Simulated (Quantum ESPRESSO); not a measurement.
**BaMn2P2: which magnetic order is lowest**

Does BaMn2P2 prefer parallel or opposed moments, or none?

Main program and level: Quantum ESPRESSO 7.5; PBE; plane waves with GBRV 1.5 PBE potentials, no spin-orbit coupling.

Experimental background.

“BaMn2P2: Highest magnetic ordering temperature 122-pnictide compound” (2024, arxiv:2402.06432) quotes from earlier work for BaMn2P2, ThCr2Si2-type tetragonal (polycrystalline, earlier work): moment (ordered moment per Mn, G-type AFM) 4.2 ± 0.1 μB [Quoted from earlier neutron work on a polycrystalline sample; measurement temperature not …].

### Step 1. The starting structure

The structure is tetragonal, space group I4/mmm (No. 139). The conventional cell has a = 4.037 Å, b = 4.037 Å, c = 13.061 Å, α = 90.00°, β = 90.00°, γ = 90.00°. Nearest to Ba lie 8 P at 3.41 Å. Nearest to Mn lie 4 P at 2.46 Å. P has 4 Mn at 2.46 Å and 4 Ba at 3.41 Å nearest. Farther neighbours are not listed.

The cell comes from the Crystallography Open Database.

### Step 2. Run 1, typed as ferro ++

The signs are those of the starting moments on the seeded atoms, the atoms that are given a moment.

The input, pw.in:

```
&CONTROL
  calculation = 'scf'
  prefix = 'pwscf'
  outdir = './tmp'
  pseudo_dir = './pseudo'
  disk_io = 'nowf'
/
&SYSTEM
  ibrav = 0
  celldm(1) = 8
  nat = 5
  ntyp = 3
  ecutwfc = 40
  ecutrho = 280
  nbnd = 38
  occupations = 'smearing'
  smearing = 'fd'
  degauss = 0.00367493
  nspin = 2
  starting_magnetization(1) = 0
  starting_magnetization(2) = 0.2333
  starting_magnetization(3) = 0
/
&ELECTRONS
  conv_thr = 1d-08
  electron_maxstep = 150
  mixing_beta = 0.3
/
ATOMIC_SPECIES
Ba    137.3270 ba_pbe_v1.uspp.F.UPF
Mn     54.9380 mn_pbe_v1.5.uspp.F.UPF
P      30.9738 p_pbe_v1.5.uspp.F.UPF
CELL_PARAMETERS alat
  -0.4768015228196    0.4768015228196    1.5426070571086
   0.4768015228196   -0.4768015228196    1.5426070571086
   0.4768015228196    0.4768015228196   -1.5426070571086
ATOMIC_POSITIONS crystal
Ba      0.0000000000    0.0000000000    0.0000000000
Mn      0.7500000000    0.2500000000    0.5000000000
Mn      0.2500000000    0.7500000000    0.5000000000
P       0.3570000000    0.3570000000    0.0000000000
P       0.6430000000    0.6430000000    0.0000000000
K_POINTS automatic
12 12 12 0 0 0
```

Launch:

```bash
$ OMP_NUM_THREADS=1 mpirun -n 4 pw.x -nk 4 -in pw.in > pw.out
```

Log:

```text
Program PWSCF v.7.5 starts

     Message from routine setup:
     using ibrav=0 with symmetry is DISCOURAGED, use correct ibrav instead

     K-points division:     npool     =       4
     Subspace diagonalization in iterative solution of the eigenvalue problem:

     G-vector sticks info
     --------------------
     sticks:   dense  smooth     PW     G-vecs:    dense   smooth      PW
     Sum        2957    1685    601                56809    24581    5149

     Using Slab Decomposition

     bravais-lattice index     =            0
     lattice parameter (alat)  =       8.0000  a.u.
     unit-cell volume          =     718.2250 (a.u.)^3
     number of atoms/cell      =            5
     number of atomic types    =            3
     number of electrons       =        50.00
     number of Kohn-Sham states=           38
     kinetic-energy cutoff     =      40.0000  Ry
     charge density cutoff     =     280.0000  Ry
     scf convergence threshold =      1.0E-08
     mixing beta               =       0.3000
     number of iterations used =            8  plain     mixing
     Exchange-correlation=  SLA  PW   PBX  PBC
                           (   1   4   3   4   0   0   0)

     celldm(1)=   8.000000  celldm(2)=   0.000000  celldm(3)=   0.000000
     celldm(4)=   0.000000  celldm(5)=   0.000000  celldm(6)=   0.000000

     crystal axes: (cart. coord. in units of alat)
               a(1) = (  -0.476802   0.476802   1.542607 )
               a(2) = (   0.476802  -0.476802   1.542607 )
               a(3) = (   0.476802   0.476802  -1.542607 )

     reciprocal axes: (cart. coord. in units 2 pi/alat)
               b(1) = (  0.000000  1.048654  0.324127 )
               b(2) = (  1.048654  0.000000  0.324127 )
               b(3) = (  1.048654  1.048654  0.000000 )

     PseudoPot. # 1 for Ba read from file:
     ba_pbe_v1.uspp.F.UPF
     Pseudo is Ultrasoft + core correction, Zval = 10.0
     Generated by new atomic code, or converted to UPF format
     Using radial grid of  907 points,  7 beta functions with:
                l(1) =   0
                l(2) =   0
                l(3) =   1
                l(4) =   1
                l(5) =   2
                l(6) =   2
                l(7) =   3
     Q(r) pseudized with  6 coefficients,  rinner =    1.700   1.700   1.700
                                                       1.700   1.700   1.700
                                                       1.700

     PseudoPot. # 2 for Mn read from file:
     mn_pbe_v1.5.uspp.F.UPF
     Pseudo is Ultrasoft + core correction, Zval = 15.0
     Generated by new atomic code, or converted to UPF format
     Using radial grid of  859 points,  6 beta functions with:
                l(1) =   0
                l(2) =   0
                l(3) =   1
                l(4) =   1
                l(5) =   2
                l(6) =   2
     Q(r) pseudized with  8 coefficients,  rinner =    0.950   0.950   0.950
                                                       0.950   0.950

     PseudoPot. # 3 for P  read from file:
     p_pbe_v1.5.uspp.F.UPF
     Pseudo is Ultrasoft + core correction, Zval =  5.0
     Generated by new atomic code, or converted to UPF format
     Using radial grid of  903 points,  6 beta functions with:
                l(1) =   0
                l(2) =   0
                l(3) =   1
                l(4) =   1
                l(5) =   2
                l(6) =   2
     Q(r) pseudized with  8 coefficients,  rinner =    1.300   1.300   1.300
                                                       1.300   1.300

     atomic species   valence    mass     pseudopotential
     Ba               10.00   137.32700     Ba( 1.00)
     Mn               15.00    54.93800     Mn( 1.00)
     P                 5.00    30.97380     P ( 1.00)

     Starting magnetic structure
     atomic species   magnetization
     Ba              0.000
     Mn              0.233
     P               0.000

     16 Sym. Ops., with inversion, found

   Cartesian axes

     site n.     atom                  positions (alat units)
         1        Ba     tau(   1) = (   0.0000000   0.0000000   0.0000000  )
         2        Mn     tau(   2) = (   0.0000000   0.4768015   0.7713035  )
         3        Mn     tau(   3) = (   0.4768015   0.0000000   0.7713035  )
         4        P      tau(   4) = (  -0.0000000   0.0000000   1.1014214  )
         5        P      tau(   5) = (  -0.0000000  -0.0000000   1.9837927  )

     number of k points=   163  Fermi-Dirac smearing, width (Ry)=  0.0037

     Number of k-points >= 100: set verbosity='high' to print them.

     Dense  grid:    56809 G-vectors     FFT dimensions: (  72,  72,  72)

     Smooth grid:    24581 G-vectors     FFT dimensions: (  60,  60,  60)

     Check: negative core charge=   -0.000025
     Generating pointlists ...
     new r_m :   0.3324 (alat units)  2.6592 (a.u.) for type    1
     new r_m :   0.2392 (alat units)  1.9138 (a.u.) for type    2
     new r_m :   0.2392 (alat units)  1.9138 (a.u.) for type    3

     Initial potential from superposition of free atoms

     starting charge      48.9845, renormalised to      50.0000

     negative rho (up, down):  4.827E-02 4.829E-02
     Starting wfcs are   47 randomized atomic wfcs

     Self-consistent Calculation

     iteration #  1     ecut=    40.00 Ry     beta= 0.30
     Davidson diagonalization with overlap
     ethr =  1.00E-02,  avg # of iterations =  4.0

     negative rho (up, down):  4.635E-02 4.637E-02

     total energy              =    -523.39487655 Ry
     estimated scf accuracy    <       1.97002934 Ry

     total magnetization       =     5.21 Bohr mag/cell
     absolute magnetization    =     5.58 Bohr mag/cell

     iteration #  2     ecut=    40.00 Ry     beta= 0.30
     Davidson diagonalization with overlap
     ethr =  3.94E-03,  avg # of iterations =  2.4

     negative rho (up, down):  4.600E-02 4.605E-02

     total energy              =    -523.45160968 Ry
     estimated scf accuracy    <       4.53654093 Ry

     total magnetization       =     4.08 Bohr mag/cell
     absolute magnetization    =     4.91 Bohr mag/cell

     iteration #  3     ecut=    40.00 Ry     beta= 0.30
     Davidson diagonalization with overlap
     ethr =  3.94E-03,  avg # of iterations =  1.3

     negative rho (up, down):  4.461E-02 4.476E-02

     total energy              =    -523.94247549 Ry
     estimated scf accuracy    <       0.10635819 Ry

     total magnetization       =     5.76 Bohr mag/cell
     absolute magnetization    =     6.22 Bohr mag/cell

     [... further iterations left out ...]

     iteration # 13     ecut=    40.00 Ry     beta= 0.30
     Davidson diagonalization with overlap
     ethr =  8.46E-11,  avg # of iterations =  2.1

     negative rho (up, down):  4.294E-02 4.335E-02

     total energy              =    -523.96161434 Ry
     estimated scf accuracy    <       0.00000003 Ry

     total magnetization       =     5.70 Bohr mag/cell
     absolute magnetization    =     6.37 Bohr mag/cell

     iteration # 14     ecut=    40.00 Ry     beta= 0.30
     Davidson diagonalization with overlap
     ethr =  6.95E-11,  avg # of iterations =  3.2

     negative rho (up, down):  4.294E-02 4.335E-02

     total energy              =    -523.96161448 Ry
     estimated scf accuracy    <       0.00000007 Ry

     total magnetization       =     5.69 Bohr mag/cell
     absolute magnetization    =     6.36 Bohr mag/cell

     iteration # 15     ecut=    40.00 Ry     beta= 0.30
     Davidson diagonalization with overlap
     ethr =  6.95E-11,  avg # of iterations =  3.0

     negative rho (up, down):  4.294E-02 4.335E-02

     total energy              =    -523.96161443 Ry
     estimated scf accuracy    <       0.00000004 Ry

     total magnetization       =     5.69 Bohr mag/cell
     absolute magnetization    =     6.36 Bohr mag/cell

     iteration # 16     ecut=    40.00 Ry     beta= 0.30
     Davidson diagonalization with overlap
     ethr =  6.95E-11,  avg # of iterations =  3.1

     negative rho (up, down):  4.294E-02 4.335E-02

     Magnetic moment per site  (integrated on atomic sphere of radius R)
     atom   1 (R=0.332)  charge=  7.9009  magn=  0.0109
     atom   2 (R=0.239)  charge= 13.1160  magn=  2.7573
     atom   3 (R=0.239)  charge= 13.1160  magn=  2.7573
     atom   4 (R=0.239)  charge=  3.0553  magn= -0.1027
     atom   5 (R=0.239)  charge=  3.0553  magn= -0.1027

     End of self-consistent calculation

     Number of k-points >= 100: set verbosity='high' to print the bands.

     the Fermi energy is    10.3157 ev

!    total energy              =    -523.96161458 Ry
     estimated scf accuracy    <          9.2E-09 Ry
     smearing contrib. (-TS)   =      -0.00327991 Ry
     internal energy E=F+TS    =    -523.95833467 Ry

     The total energy is F=E-TS. E is the sum of the following terms:
     one-electron contribution =    -369.41251303 Ry
     hartree contribution      =     203.28079195 Ry
     xc contribution           =     -92.73175931 Ry
     ewald contribution        =    -265.09485429 Ry

     total magnetization       =     5.69 Bohr mag/cell
     absolute magnetization    =     6.36 Bohr mag/cell

     convergence has been achieved in  16 iterations

=------------------------------------------------------------------------------=
   JOB DONE.
=------------------------------------------------------------------------------=
```

It took 13 min on 4 MPI ranks of Arm Neoverse V1, shared host; peak memory 1.4 GiB; 50 min of CPU time.

Spin moment in the atom's sphere by atom:

```csv
atom,spin moment in the atom's sphere (μB)
Ba1,0.01
Mn2,2.76
Mn3,2.76
P4,-0.10
P5,-0.10
```

Read from the output:

* smearing term TS: 0.04463 eV
* magnetization: 5.691 μB
* absolute magnetization: 6.361 μB
* final state: ferromagnetic

Spin density in the ac plane of the conventional cell at fractional y = 0.000, with atoms of Ba and Mn and P within 0.2 Å of it.

Ten even steps from '0' (-0.1 e/Å³) to '9' (3.8 e/Å³), each cell a mean:
```
00000000000000
00000000000000
00000000000000
00000000000000
00000011100000
00000389610000
00000267410000
00000000000000
00000000000000
00000000000000
00000000000000
00000000000000
00000000000000
00000000000000
00000000000000
00000000000000
00000011100000
00000389610000
00000257410000
00000000000000
00000000000000
00000000000000
00000000000000
00000000000000
```
Columns run along a (4.0 Å), rows up along c (13.1 Å), edges of the conventional cell, whose origin can differ from the input's. Atoms in or near the plane, at fractional coordinates: Ba at (0.00, 0.00), Mn at (0.50, 0.75), Mn at (0.50, 0.25), P at (0.00, 0.36), P at (0.00, 0.64).

Valence density in the ac plane of the conventional cell at fractional y = 0.000, with atoms of Ba and Mn and P within 0.2 Å of it. It is the smooth field of the valence electrons, not physical close to the nuclei.

Values in e/Å³, 24 rows by 14 columns, each cell a mean:
```
 0  1  1  1  0  0  0  0  0  0  0  1  1  1
 1  1  1  0  0  0  0  0  0  0  0  0  1  1
 0  0  0  0  0  0  0  0  0  0  0  0  0  0
 0  0  0  0  0  0  0  0  0  0  0  0  0  0
 0  0  0  0  0  1  2  3  1  0  0  0  0  0
 0  0  0  0  1  6 14 14 11  3  0  0  0  0
 0  0  0  0  1  4 11 12  8  2  0  0  0  0
 0  1  1  0  0  0  1  1  1  0  0  1  1  0
 1  0  1  1  0  0  0  0  0  0  0  1  1  1
 1  1  1  0  0  0  0  0  0  0  0  0  1  1
 0  0  0  0  0  0  0  0  0  0  0  0  0  0
 0  0  0  0  0  0  0  0  0  0  0  0  0  0
 0  0  0  0  0  0  0  0  0  0  0  0  0  0
 0  0  0  0  0  0  0  0  0  0  0  0  0  0
 1  1  1  0  0  0  0  0  0  0  0  1  1  1
 1  0  1  1  0  0  0  0  0  0  0  1  1  1
 1  1  1  0  0  1  2  3  1  1  0  0  1  1
 0  0  0  0  1  6 14 14 11  3  1  0  0  0
 0  0  0  0  1  4 11 12  8  2  0  0  0  0
 0  0  0  0  0  0  1  1  1  0  0  0  0  0
 0  0  0  0  0  0  0  0  0  0  0  0  0  0
 0  0  0  0  0  0  0  0  0  0  0  0  0  0
 1  1  1  0  0  0  0  0  0  0  0  1  1  1
-1  1  1  1  0  0  0  0  0  0  1  1  1  0
```
Columns run along a (4.0 Å), rows up along c (13.1 Å), edges of the conventional cell, whose origin can differ from the input's. Atoms in or near the plane, at fractional coordinates: Ba at (0.00, 0.00), Mn at (0.50, 0.75), Mn at (0.50, 0.25), P at (0.00, 0.36), P at (0.00, 0.64).

(Continued in part 2 of 2.)

[Logs and program files are shortened in this print: banners, set-up blocks, solver, clock and traceback lines can be left out without a mark of their own.]

[Logs are printed without paths, hosts, clocks, repeated set-up lines and the standing remarks that a program may print on its own settings, such as how far it seeks lower states.]

[Hosts, paths, dates, database ids (printed as entryN), source tags and the programs' standing remarks are cut or masked in the printed files.]

[Where a cell is said to come from a database of computed structures, the database is the Materials Project.]
